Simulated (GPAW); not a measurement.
Consider Cu2GeS3 (Cc).

```xyz
12
Lattice="3.2089 -5.6015 0.0000 3.2089 5.6015 0.0000 -2.1043 0.0000 6.0862" Properties=species:S:1:pos:R:3 pbc="T T T"
Ge    3.2847   -0.9795    2.3079
Ge    2.2326    0.9795    5.3510
Cu    3.2267    2.7789    2.1925
Cu   -0.0158    0.9522    2.1912
Cu    2.1745   -2.7789    5.2356
Cu   -1.0680   -0.9522    5.2343
S     2.1427    0.9216    3.0038
S     1.0906   -0.9216    6.0470
S     1.1381   -4.6556    5.9936
S     2.1903    4.6556    2.9504
S     1.1149    2.7686    6.0084
S     2.1671   -2.7686    2.9653
```

Absorber: atom 3, with 2 S at 2.27 Å, 1 S at 2.28 Å and 1 S at 2.30 Å (tetrahedral, site symmetry 1). Method: GPAW, LDA, excited-electron core hole (neutral cell), 12-atom cell with 6.4 Å between holes, 3×3×3 k points, dipole transitions, Gaussian full width 1.55 eV up to 4 eV, rising linearly to 3.5 eV at 25 eV.

Question: Where do the maxima of the Cu K edge fall?

Main maxima up to 29 eV above the zero (height): 5.0 eV (1.49), 8.8 eV (1.05), 12.0 eV (1.16) and 17.0 eV (1.21). A K edge sees empty p states on the absorber. The total-energy difference is 8991.72 eV. One term is added: -29.79 eV, since the hole is spin-paired here and a spin-polarised one costs that much less in the free atom (computed apart). The photon energy is then 8961.93 eV. The tabulated edge of the element is 8979 eV. The functional leaves an error in such absolute values: in the free atom LDA prices this hole 18.3 eV below PBE (computed apart), and PBE is itself good to a few eV.

The Cu K spectrum (energy from the lowest empty level; intensity scaled to a mean of 1 over the first 20 eV; polarised curves are means over the symmetry-equivalent atoms):

```csv
E (eV),isotropic,ε ∥ x,ε ∥ y,ε ∥ z
-2.00,0.00,0.00,0.00,0.00
-1.25,0.01,0.00,0.01,0.01
-0.50,0.04,0.02,0.06,0.04
0.25,0.12,0.10,0.15,0.11
1.00,0.24,0.24,0.25,0.24
1.75,0.38,0.38,0.38,0.38
2.50,0.52,0.53,0.54,0.49
3.25,0.80,0.88,0.84,0.70
4.00,1.21,1.32,1.21,1.11
4.75,1.47,1.53,1.44,1.45
5.50,1.41,1.37,1.43,1.44
6.25,1.14,1.04,1.17,1.22
7.00,0.94,0.90,0.95,0.98
7.75,0.96,0.97,0.97,0.93
8.50,1.04,1.06,1.02,1.04
9.25,1.01,1.02,0.98,1.04
10.00,0.93,0.92,0.94,0.94
10.75,0.98,0.96,1.04,0.96
11.50,1.12,1.11,1.17,1.08
12.25,1.15,1.17,1.15,1.14
13.00,1.09,1.10,1.06,1.11
13.75,1.05,1.04,1.05,1.05
14.50,1.07,1.06,1.10,1.04
15.25,1.11,1.12,1.14,1.09
16.00,1.17,1.17,1.16,1.17
16.75,1.20,1.21,1.18,1.22
17.50,1.20,1.21,1.17,1.22
18.25,1.17,1.18,1.15,1.18
19.00,1.14,1.15,1.13,1.14
19.75,1.12,1.12,1.12,1.12
20.50,1.10,1.10,1.10,1.10
21.25,1.07,1.07,1.06,1.08
22.00,1.03,1.03,1.02,1.04
22.75,1.00,0.99,1.00,1.01
23.50,0.98,0.97,0.98,0.97
24.25,0.96,0.96,0.97,0.94
25.00,0.95,0.96,0.96,0.93
25.75,0.96,0.97,0.96,0.95
26.50,0.98,0.99,0.98,0.98
27.25,1.01,1.01,1.01,1.01
28.00,1.06,1.04,1.07,1.05
28.75,1.12,1.09,1.14,1.12
29.50,1.18,1.15,1.20,1.19
```

The script folds with a Gaussian, whereas the core hole's own line is a Lorentzian, so the onset is too steep and the first peak too high. The unit cell's mesh shows no gap over 0.35 eV. That is right for a metallic compound; for a small-gap or correlated insulator it would be the fault of the functional or of the assumed magnetic order, and the hole would be screened too well. The crystal has 2 inequivalent Cu sites and not all are shown here, while a measurement adds them all. The holes are only 6.4 Å apart, so the shape is probably not converged with cell size; no larger cell was run here. The mesh is coarse (0.39 Å⁻¹ between points), so small maxima may be mesh ripples. Lifetime broadening is put in by hand, and intensities beyond about 20 eV depend on it and on the partial waves. The structure is a computed Materials Project entry and may be a hypothetical form.

Wall times of the underlying runs (GPAW, LDA, Cu2GeS3, 12 atoms, k-mesh 3×3×3, cutoff 430 eV), all on 4 MPI ranks of Arm Neoverse V2, shared host:

| run | spectrum's k-mesh | empty bands | core hole | wall time |
| --- | --- | --- | --- | --- |
| SCF | – | – | – | 26 s |
| core-level spectrum | 3×3×3 | 133 | XCH | 92 s |

[Banner, clock and machine lines of the logs are left out without a mark of their own.]

[Logs are printed without paths, hosts, clocks, repeated set-up lines and the standing remarks that a program may print on its own settings, such as how far it seeks lower states.]

[Hosts, paths, dates, database ids (printed as entryN), source tags and the programs' standing remarks are cut or masked in the printed files.]

[Lists of maxima count a maximum above −3 eV only where it reaches 4 % of the highest in the window and stands out from its surroundings by 2 % of it (1.5 % where it reaches 55 %); shoulders and weaker maxima are passed over, and of the rest the first, up to two pre-edge ones and the few strongest are named.]
